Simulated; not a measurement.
# CdS: the band gap under zero-point and thermal motion, part 3 of 5

Wanted: the zero-point renormalisation and temperature dependence of the gap of CdS. The cell was relaxed beforehand at this level; its volume lies 3.9 % under that of the starting entry.

DFT LDA, scalar-relativistic, plane waves, PAW; PAW set soft_1.

So far, gap on the ground-state mesh (eV): 0.947 in steps 2, 3, 4 and 5.

## (6) The crystal at rest

The undisplaced cell with the same mesh and settings, so that errors cancel in the differences.

System of this step: CdS. The cell holds 54 atoms: 27 Cd and 27 S. Cell: a = 12.212 Å, b = 12.212 Å, c = 12.212 Å, α = 60.0°, β = 60.0°, γ = 60.0°. It derives from CdS, repeated 3×3×3.

input.yaml

```yaml
crystal:
  lattice:
    - [0.0, 8.6353024611, 8.6353024611]
    - [8.6353024611, 0.0, 8.6353024611]
    - [8.6353024611, 8.6353024611, 0.0]
  atoms:
    - { symbol: Cd, position: [0.0, 0.0, 0.0] }
    - { symbol: Cd, position: [0.3333333333, 0.0, 0.0] }
    - { symbol: Cd, position: [0.6666666667, 0.0, 0.0] }
    - { symbol: Cd, position: [0.0, 0.3333333333, 0.0] }
    - { symbol: Cd, position: [0.3333333333, 0.3333333333, 0.0] }
    - { symbol: Cd, position: [0.6666666667, 0.3333333333, 0.0] }
    - { symbol: Cd, position: [0.0, 0.6666666667, 0.0] }
    - { symbol: Cd, position: [0.3333333333, 0.6666666667, 0.0] }
    - { symbol: Cd, position: [0.6666666667, 0.6666666667, 0.0] }
    - { symbol: Cd, position: [0.0, 0.0, 0.3333333333] }
    - { symbol: Cd, position: [0.3333333333, 0.0, 0.3333333333] }
    - { symbol: Cd, position: [0.6666666667, 0.0, 0.3333333333] }
    - { symbol: Cd, position: [0.0, 0.3333333333, 0.3333333333] }
    - { symbol: Cd, position: [0.3333333333, 0.3333333333, 0.3333333333] }
    - { symbol: Cd, position: [0.6666666667, 0.3333333333, 0.3333333333] }
    - { symbol: Cd, position: [0.0, 0.6666666667, 0.3333333333] }
    - { symbol: Cd, position: [0.3333333333, 0.6666666667, 0.3333333333] }
    - { symbol: Cd, position: [0.6666666667, 0.6666666667, 0.3333333333] }
    - { symbol: Cd, position: [0.0, 0.0, 0.6666666667] }
    - { symbol: Cd, position: [0.3333333333, 0.0, 0.6666666667] }
    - { symbol: Cd, position: [0.6666666667, 0.0, 0.6666666667] }
    - { symbol: Cd, position: [0.0, 0.3333333333, 0.6666666667] }
    - { symbol: Cd, position: [0.3333333333, 0.3333333333, 0.6666666667] }
    - { symbol: Cd, position: [0.6666666667, 0.3333333333, 0.6666666667] }
    - { symbol: Cd, position: [0.0, 0.6666666667, 0.6666666667] }
    - { symbol: Cd, position: [0.3333333333, 0.6666666667, 0.6666666667] }
    - { symbol: Cd, position: [0.6666666667, 0.6666666667, 0.6666666667] }
    - { symbol: S, position: [0.25, 0.25, 0.25] }
    - { symbol: S, position: [0.5833333333, 0.25, 0.25] }
    - { symbol: S, position: [0.9166666667, 0.25, 0.25] }
    - { symbol: S, position: [0.25, 0.5833333333, 0.25] }
    - { symbol: S, position: [0.5833333333, 0.5833333333, 0.25] }
    - { symbol: S, position: [0.9166666667, 0.5833333333, 0.25] }
    - { symbol: S, position: [0.25, 0.9166666667, 0.25] }
    - { symbol: S, position: [0.5833333333, 0.9166666667, 0.25] }
    - { symbol: S, position: [0.9166666667, 0.9166666667, 0.25] }
    - { symbol: S, position: [0.25, 0.25, 0.5833333333] }
    - { symbol: S, position: [0.5833333333, 0.25, 0.5833333333] }
    - { symbol: S, position: [0.9166666667, 0.25, 0.5833333333] }
    - { symbol: S, position: [0.25, 0.5833333333, 0.5833333333] }
    - { symbol: S, position: [0.5833333333, 0.5833333333, 0.5833333333] }
    - { symbol: S, position: [0.9166666667, 0.5833333333, 0.5833333333] }
    - { symbol: S, position: [0.25, 0.9166666667, 0.5833333333] }
    - { symbol: S, position: [0.5833333333, 0.9166666667, 0.5833333333] }
    - { symbol: S, position: [0.9166666667, 0.9166666667, 0.5833333333] }
    - { symbol: S, position: [0.25, 0.25, 0.9166666667] }
    - { symbol: S, position: [0.5833333333, 0.25, 0.9166666667] }
    - { symbol: S, position: [0.9166666667, 0.25, 0.9166666667] }
    - { symbol: S, position: [0.25, 0.5833333333, 0.9166666667] }
    - { symbol: S, position: [0.5833333333, 0.5833333333, 0.9166666667] }
    - { symbol: S, position: [0.9166666667, 0.5833333333, 0.9166666667] }
    - { symbol: S, position: [0.25, 0.9166666667, 0.9166666667] }
    - { symbol: S, position: [0.5833333333, 0.9166666667, 0.9166666667] }
    - { symbol: S, position: [0.9166666667, 0.9166666667, 0.9166666667] }
kpoints:
  mp_grid: { grid: [2, 2, 2] }
hamiltonian:
  xc: lda
  pseudopotentials: { kind: paw, paw: { folder: soft_1 }, xc_functional: pbe }
scf:
  occupations: { method: gaussian, width: 0.01 }
  n_extra_bands: 13
output:
  stress: true
  eigenvalues: true
  eigenstates: { kpoints: [[0.0, 0.0, 0.0], [0.0, 0.0, 0.0]] }
```

On the command line:

```bash
$ dft run input.yaml --threads 4 --pin off --max-ram 10240MiB --backend cpu --events-out ev --progress --plain --runs-dir out
```

Numbers of over 12 decimals in the logs are rounded to 6 here.

What it wrote:

```text
[...]
Crystal: 54 atoms, lattice volume = 1287.842 Å³
Basis set: ecut = 420 eV, 25125 PW (Γ)
Bands: 364, of which v1, the nominal top of the filled ones, is band 351 counted from 1 (350 counted from 0)
Symmetry: 648 space group operations
[...]
k-points: 3 of 8
[...]
SCF iter   1: F=—  HF=-242696.613455 eV  |F-HF|=—  |Δ(HF+E_count)|=         —  Δρ=2.34e-2  dr2=6.02e0  ethr=3.10e-3  ⟨swp⟩=6.0  Hψ=4267  notcnv=0
[...]
SCF iter   8: F=-242694.868539 eV  HF=-242694.868539 eV  |F-HF|=2.84e-8  |Δ(HF+E_count)|=   3.61e-7  Δρ=2.00e-6  dr2=9.79e-8  ethr=1.42e-11  ⟨swp⟩=10.7  Hψ=5163  notcnv=0
SCF 1 converged in 8 iterations: F = -242694.868539 eV  dr2 = 9.79e-8
[...]
SCF converged after 8 iterations
Free energy (F): -242694.868539 eV
[...]
Internal energy: -242694.868539 eV  (E = F + TS)
E sigma→0 (E₀):  -242694.868539 eV
Fermi energy:    7.675336 eV
[...]
--- Stress (GPa, compression-positive) ---
        0.012503       0.000000       0.000000
       -0.000000       0.012503      -0.000000
       -0.000000       0.000000       0.012503
  P = ⅓ Tr σ = 0.0125 GPa (0.125 kbar)
--- Band table (eV) ---
  k-point 0: bands = [... 347 lower, 6.5654, 7.2028, 7.2028, 7.2028, 8.1478, 9.9970, 9.9970, 9.9970, ... 9 higher]
  k-point 1: bands = [... 347 lower, 6.9758, 6.9758, 6.9758, 6.9758, 9.3680, 9.3680, 10.0172, 10.7398, ... 9 higher]
  k-point 2: bands = [... 347 lower, 6.8387, 6.8387, 6.8387, 6.8387, 9.8634, 9.8634, 10.4232, 10.4232, ... 9 higher]
```

Wall time 1.8 min (4 threads of Arm Neoverse V1, shared host); peak memory 5.7 GiB; 7.1 min of CPU time.

This step gave:

* free energy: -242694.8685 eV
* pressure: 0.01250 GPa
* energy per atom: -4494.3494 eV

From the run's Fermi level; bands 1 to 351 are filled. Levels at the listed points:

| k1 | k2 | k3 | band 349 (eV) | band 350 (eV) | band 351 (eV) | band 352 (eV) | band 353 (eV) | band 354 (eV) |
| --- | --- | --- | --- | --- | --- | --- | --- | --- |
| 0 | 0 | 0 | -0.4726 | -0.4726 | -0.4726 | 0.4724 | 2.322 | 2.322 |
| 0 | 0 | 0 | -0.4726 | -0.4726 | -0.4726 | 0.4724 | 2.322 | 2.322 |

The run ends at a pressure of 0.01 GPa.

## (7) Displaced supercell, sign 1

All modes are displaced at once by their r.m.s. amplitudes at 0 K with random signs.

input.yaml

```yaml
crystal:
  lattice:
    - [0.0, 8.6353024611, 8.6353024611]
    - [8.6353024611, 0.0, 8.6353024611]
    - [8.6353024611, 8.6353024611, 0.0]
  atoms:
    - { symbol: Cd, position: [-0.001819645, 0.0048809415, 0.0025760762] }
    - { symbol: Cd, position: [0.3300276232, 0.001982016, 0.0005794891] }
    - { symbol: Cd, position: [0.6682120033, -0.0009027649, -0.0089565279] }
    - { symbol: Cd, position: [-0.0028330336, 0.3274109521, 0.0050313766] }
    - { symbol: Cd, position: [0.3269303485, 0.3393766072, -0.0014263621] }
    - { symbol: Cd, position: [0.6713605619, 0.3234986138, -0.0006652372] }
    - { symbol: Cd, position: [-0.0077654977, 0.6687224526, 0.0033127265] }
    - { symbol: Cd, position: [0.333037674, 0.6718151084, -0.0008831154] }
    - { symbol: Cd, position: [0.6573748143, 0.6626472082, 0.0088099266] }
    - { symbol: Cd, position: [-0.0009506147, -0.002699158, 0.34246516] }
    - { symbol: Cd, position: [0.3356963397, -0.0024707518, 0.3282267586] }
    - { symbol: Cd, position: [0.6680375483, 0.0011213251, 0.3306991946] }
    - { symbol: Cd, position: [0.0062017446, 0.3301116228, 0.327904575] }
    - { symbol: Cd, position: [0.3326059434, 0.3306262796, 0.3364783614] }
    - { symbol: Cd, position: [0.6645257311, 0.335623152, 0.3309855437] }
    - { symbol: Cd, position: [-0.0016348367, 0.6710390227, 0.3323656157] }
    - { symbol: Cd, position: [0.3322896494, 0.6640410407, 0.3416273653] }
    - { symbol: Cd, position: [0.6656000435, 0.6787030072, 0.3281085956] }
    - { symbol: Cd, position: [0.0037260822, -0.001296354, 0.660638745] }
    - { symbol: Cd, position: [0.3289208111, -0.0048027282, 0.6690968424] }
    - { symbol: Cd, position: [0.6613431483, -0.0018420721, 0.6711029198] }
    - { symbol: Cd, position: [0.0050641386, 0.3342089119, 0.6652041695] }
    - { symbol: Cd, position: [0.338756345, 0.3333573869, 0.6655287338] }
    - { symbol: Cd, position: [0.6665314764, 0.3307382478, 0.6687926109] }
    - { symbol: Cd, position: [0.0050110255, 0.6653512126, 0.669537391] }
    - { symbol: Cd, position: [0.3346212498, 0.6720793212, 0.6645132294] }
    - { symbol: Cd, position: [0.6740914232, 0.6596288206, 0.6645101146] }
    - { symbol: S, position: [0.2541942553, 0.2493754995, 0.2532168596] }
    - { symbol: S, position: [0.5840766756, 0.2543747742, 0.2481080381] }
    - { symbol: S, position: [0.9128481111, 0.248597779, 0.2494366866] }
    - { symbol: S, position: [0.2558031005, 0.5809710957, 0.2484718045] }
    - { symbol: S, position: [0.5804861494, 0.5817563343, 0.2487240553] }
    - { symbol: S, position: [0.9104334409, 0.5900484339, 0.2496202827] }
    - { symbol: S, position: [0.2459139786, 0.9091395771, 0.2613416999] }
    - { symbol: S, position: [0.5902531985, 0.9349621812, 0.2353579009] }
    - { symbol: S, position: [0.9291323771, 0.916571874, 0.2464340018] }
    - { symbol: S, position: [0.2509136174, 0.2542220011, 0.5857557138] }
    - { symbol: S, position: [0.5910571088, 0.2503134777, 0.576959183] }
    - { symbol: S, position: [0.9201945849, 0.2418238755, 0.5846298689] }
    - { symbol: S, position: [0.2525175538, 0.5849414579, 0.5903023832] }
    - { symbol: S, position: [0.5871329151, 0.5883008099, 0.5724569388] }
    - { symbol: S, position: [0.9205329269, 0.5830753468, 0.5896398484] }
    - { symbol: S, position: [0.2513045963, 0.9170711753, 0.5793895412] }
    - { symbol: S, position: [0.5819382291, 0.9108930844, 0.5842941695] }
    - { symbol: S, position: [0.9169276673, 0.9118785329, 0.5832886091] }
    - { symbol: S, position: [0.2432854351, 0.2533417561, 0.915240795] }
    - { symbol: S, position: [0.5717027379, 0.2555165414, 0.9137311559] }
    - { symbol: S, position: [0.9247338559, 0.2494695158, 0.9105581168] }
    - { symbol: S, position: [0.246306643, 0.5907737451, 0.9171401475] }
    - { symbol: S, position: [0.5800147731, 0.5829316506, 0.9177147895] }
    - { symbol: S, position: [0.9051062248, 0.5854026438, 0.9210960523] }
    - { symbol: S, position: [0.2584383258, 0.9125296694, 0.9183829166] }
    - { symbol: S, position: [0.5814065512, 0.9160231887, 0.9136040959] }
    - { symbol: S, position: [0.9210096813, 0.9204158665, 0.9134901466] }
kpoints:
  mp_grid: { grid: [2, 2, 2] }
hamiltonian:
  xc: lda
  pseudopotentials: { kind: paw, paw: { folder: soft_1 }, xc_functional: pbe }
scf:
  occupations: { method: gaussian, width: 0.01 }
  n_extra_bands: 13
output:
  forces: true
  stress: true
  eigenvalues: true
  eigenstates: { kpoints: [[0.0, 0.0, 0.0], [0.0, 0.0, 0.0]] }
```

What it wrote:

```text
[...]
Crystal: 54 atoms, lattice volume = 1287.842 Å³
Basis set: ecut = 420 eV, 25125 PW (Γ)
Bands: 364, of which v1, the nominal top of the filled ones, is band 351 counted from 1 (350 counted from 0)
Symmetry: 1 space group operations
[...]
k-points: 8
[...]
SCF iter   1: F=—  HF=-242695.749393 eV  |F-HF|=—  |Δ(HF+E_count)|=         —  Δρ=2.34e-2  dr2=6.08e0  ethr=3.10e-3  ⟨swp⟩=6.0  Hψ=11454  notcnv=0
[...]
SCF iter   9: F=-242693.986362 eV  HF=-242693.986362 eV  |F-HF|=1.31e-9  |Δ(HF+E_count)|=   1.28e-9  Δρ=2.07e-6  dr2=9.59e-8  ethr=1.42e-11  ⟨swp⟩=9.8  Hψ=13354  notcnv=0
SCF 1 converged in 9 iterations: F = -242693.986362 eV  dr2 = 9.59e-8
[...]
SCF converged after 9 iterations
Free energy (F): -242693.986362 eV
[...]
Internal energy: -242693.986362 eV  (E = F + TS)
E sigma→0 (E₀):  -242693.986362 eV
Fermi energy:    7.675725 eV
[...]
--- Forces (eV/Å), atoms counted from 1 ---
  atom   1  Cd    -0.56478059     0.14611743     0.11435727
  atom   2  Cd     0.37445000     0.34203285     0.06348154
  atom   3  Cd    -0.06367993    -0.11423876     0.43380054
  atom   4  Cd     0.32491044    -0.31298376     0.38528845
  atom   5  Cd     0.27114630    -0.18124352    -0.19177233
  atom   6  Cd     0.13219762    -0.30951493     0.20879024
  atom   7  Cd    -0.24026016    -0.14655905     0.19662014
  atom   8  Cd    -0.26049600     0.27105862    -0.40137723
  atom   9  Cd    -0.28465176    -0.42651179     0.32747031
  atom  10  Cd    -0.04122817    -0.33592894     0.27213837
  atom  11  Cd     0.07610653     0.18350122     0.29922663
  atom  12  Cd     0.38834029     0.62899962     0.47120068
  atom  13  Cd     0.37543236    -0.16728747    -0.14073866
  atom  14  Cd     0.23918071     0.17464705     0.33405902
  atom  15  Cd    -0.00011799     0.09908236     0.10522079
  atom  16  Cd    -0.22800495     0.43312783    -0.10197373
  atom  17  Cd    -0.29157284    -0.04115625    -0.26692460
  atom  18  Cd    -0.10714229    -0.55396149    -0.09265303
  atom  19  Cd    -0.01113053     0.16026790    -0.38265317
  atom  20  Cd     0.22155939     0.07253506     0.43251010
  atom  21  Cd    -0.43340356    -0.30700165     0.27174781
  atom  22  Cd    -0.25826024    -0.42052661    -0.13248649
  atom  23  Cd     0.03643811     0.09917208     0.17788538
  atom  24  Cd    -0.04441052    -0.14215297     0.46848169
  atom  25  Cd     0.17252951     0.19703918    -0.18948905
  atom  26  Cd     0.06638147     0.54337938     0.02598324
  atom  27  Cd     0.26349919    -0.03398819    -0.17101145
  atom  28  S     -0.43557311    -0.47413302    -0.23267374
  atom  29  S     -0.33276230    -0.02215735    -0.32193629
  atom  30  S      0.16387003     0.47087877     0.13158297
  atom  31  S      0.38637317    -0.08050242    -0.26416715
  atom  32  S      0.80144804     0.48933150     0.21179123
  atom  33  S     -0.30641031     0.63492652    -0.08405962
  atom  34  S     -0.28580709    -0.41155620     0.69907402
  atom  35  S     -0.32411892    -0.15468734    -1.09158377
  atom  36  S      0.42962548    -0.38300550    -0.51366249
  atom  37  S     -0.54769634     0.21318962    -0.21429538
  atom  38  S      0.13960396     0.02532088    -0.47021501
  atom  39  S      0.46372894    -0.38865606     0.59737821
  atom  40  S     -0.39243025    -0.12208397    -0.30299326
  atom  41  S      0.16388007     0.37009339    -0.44060956
  atom  42  S     -0.51386696    -0.39244360     0.08607490
  atom  43  S      0.00586990    -0.13741039     0.20338073
  atom  44  S      0.05219142    -0.10942266     0.32984460
  atom  45  S      0.63710054     0.11958236    -0.23330323
  atom  46  S     -0.00568219     0.44904526     0.17109350
  atom  47  S     -0.18001517     0.65954987     0.21032326
  atom  48  S      0.29811353    -0.32730703    -0.46148574
  atom  49  S     -0.12869355    -0.12456027    -0.19718384
  atom  50  S     -0.57953232     0.16590653    -0.02571291
  atom  51  S     -0.25391641     0.42344767     0.22104474
  atom  52  S      0.35931841    -0.87016248    -0.09154221
  atom  53  S      0.30364280     0.28817125    -0.29528200
  atom  54  S     -0.03129823    -0.16925834    -0.13808215
  max |Σ_I F_I| component: 1.77e-5 eV/Å
--- Stress (GPa, compression-positive) ---
        0.227512       0.426375      -0.031940
        0.426375       0.206169      -0.014378
       -0.031940      -0.014378       0.145876
  P = ⅓ Tr σ = 0.1932 GPa (1.932 kbar)
--- Band table (eV; the first three rows and the last of 8) ---
  k-point 0: bands = [... 347 lower, 6.6622, 7.2045, 7.2093, 7.2141, 8.1373, 9.8872, 9.9199, 9.9569, ... 9 higher]
  k-point 1: bands = [... 347 lower, 6.9641, 6.9736, 6.9904, 7.0102, 9.3417, 9.3633, 10.0118, 10.5997, ... 9 higher]
  k-point 2: bands = [... 347 lower, 6.9476, 6.9523, 7.0111, 7.0385, 9.3254, 9.3709, 9.9807, 10.5842, ... 9 higher]
  k-point 7: bands = [... 347 lower, 6.9518, 6.9725, 6.9991, 7.0152, 9.3506, 9.3635, 10.0149, 10.6367, ... 9 higher]
```

It took 3.9 min on 4 threads; peak memory 8.3 GiB.

This step gave:

* free energy: -242693.9864 eV
* pressure: 0.1932 GPa
* energy per atom: -4494.3331 eV

From the run's Fermi level; bands 1 to 351 are filled. Levels at the listed points:

| k1 | k2 | k3 | band 349 (eV) | band 350 (eV) | band 351 (eV) | band 352 (eV) | band 353 (eV) | band 354 (eV) |
| --- | --- | --- | --- | --- | --- | --- | --- | --- |
| 0 | 0 | 0 | -0.4712 | -0.4664 | -0.4616 | 0.4616 | 2.211 | 2.244 |
| 0 | 0 | 0 | -0.4712 | -0.4664 | -0.4616 | 0.4616 | 2.211 | 2.244 |

Force (size) by element, in eV/Å:

| element | atoms | mean | spread (r.m.s.) | least | largest |
| --- | --- | --- | --- | --- | --- |
| Cd | 27 | 0.46 | 0.14 | 0.14 | 0.88 |
| S | 27 | 0.61 | 0.22 | 0.22 | 1.15 |

The atoms with the largest values:

| atom | x, y, z (Å) | force (eV/Å) |
| --- | --- | --- |
| S35 | 10.11, 7.13, 13.17 | -0.32, -0.15, -1.09 |
| S32 | 7.17, 7.16, 10.04 | 0.80, 0.49, 0.21 |
| S52 | 15.81, 10.16, 10.11 | 0.36, -0.87, -0.09 |
| Cd12 | 2.87, 8.62, 5.78 | 0.39, 0.63, 0.47 |
| S34 | 10.11, 4.38, 9.97 | -0.29, -0.41, 0.70 |
| S39 | 7.14, 12.99, 10.03 | 0.46, -0.39, 0.60 |
| S36 | 10.04, 10.15, 15.94 | 0.43, -0.38, -0.51 |
| S47 | 10.10, 12.83, 7.14 | -0.18, 0.66, 0.21 |

The run ends at a pressure of 0.19 GPa, with forces up to 1.1 eV/Å.

(Part 3 of 5 ends here.)

[Launcher and loader lines and one remark on files are left out of these logs.]

[Logs are printed without paths, hosts, clocks, repeated set-up lines and the standing remarks that a program may print on its own settings, such as how far it seeks lower states.]

[Hosts, paths, dates, database ids (printed as entryN), source tags and the programs' standing remarks are cut or masked in the printed files.]
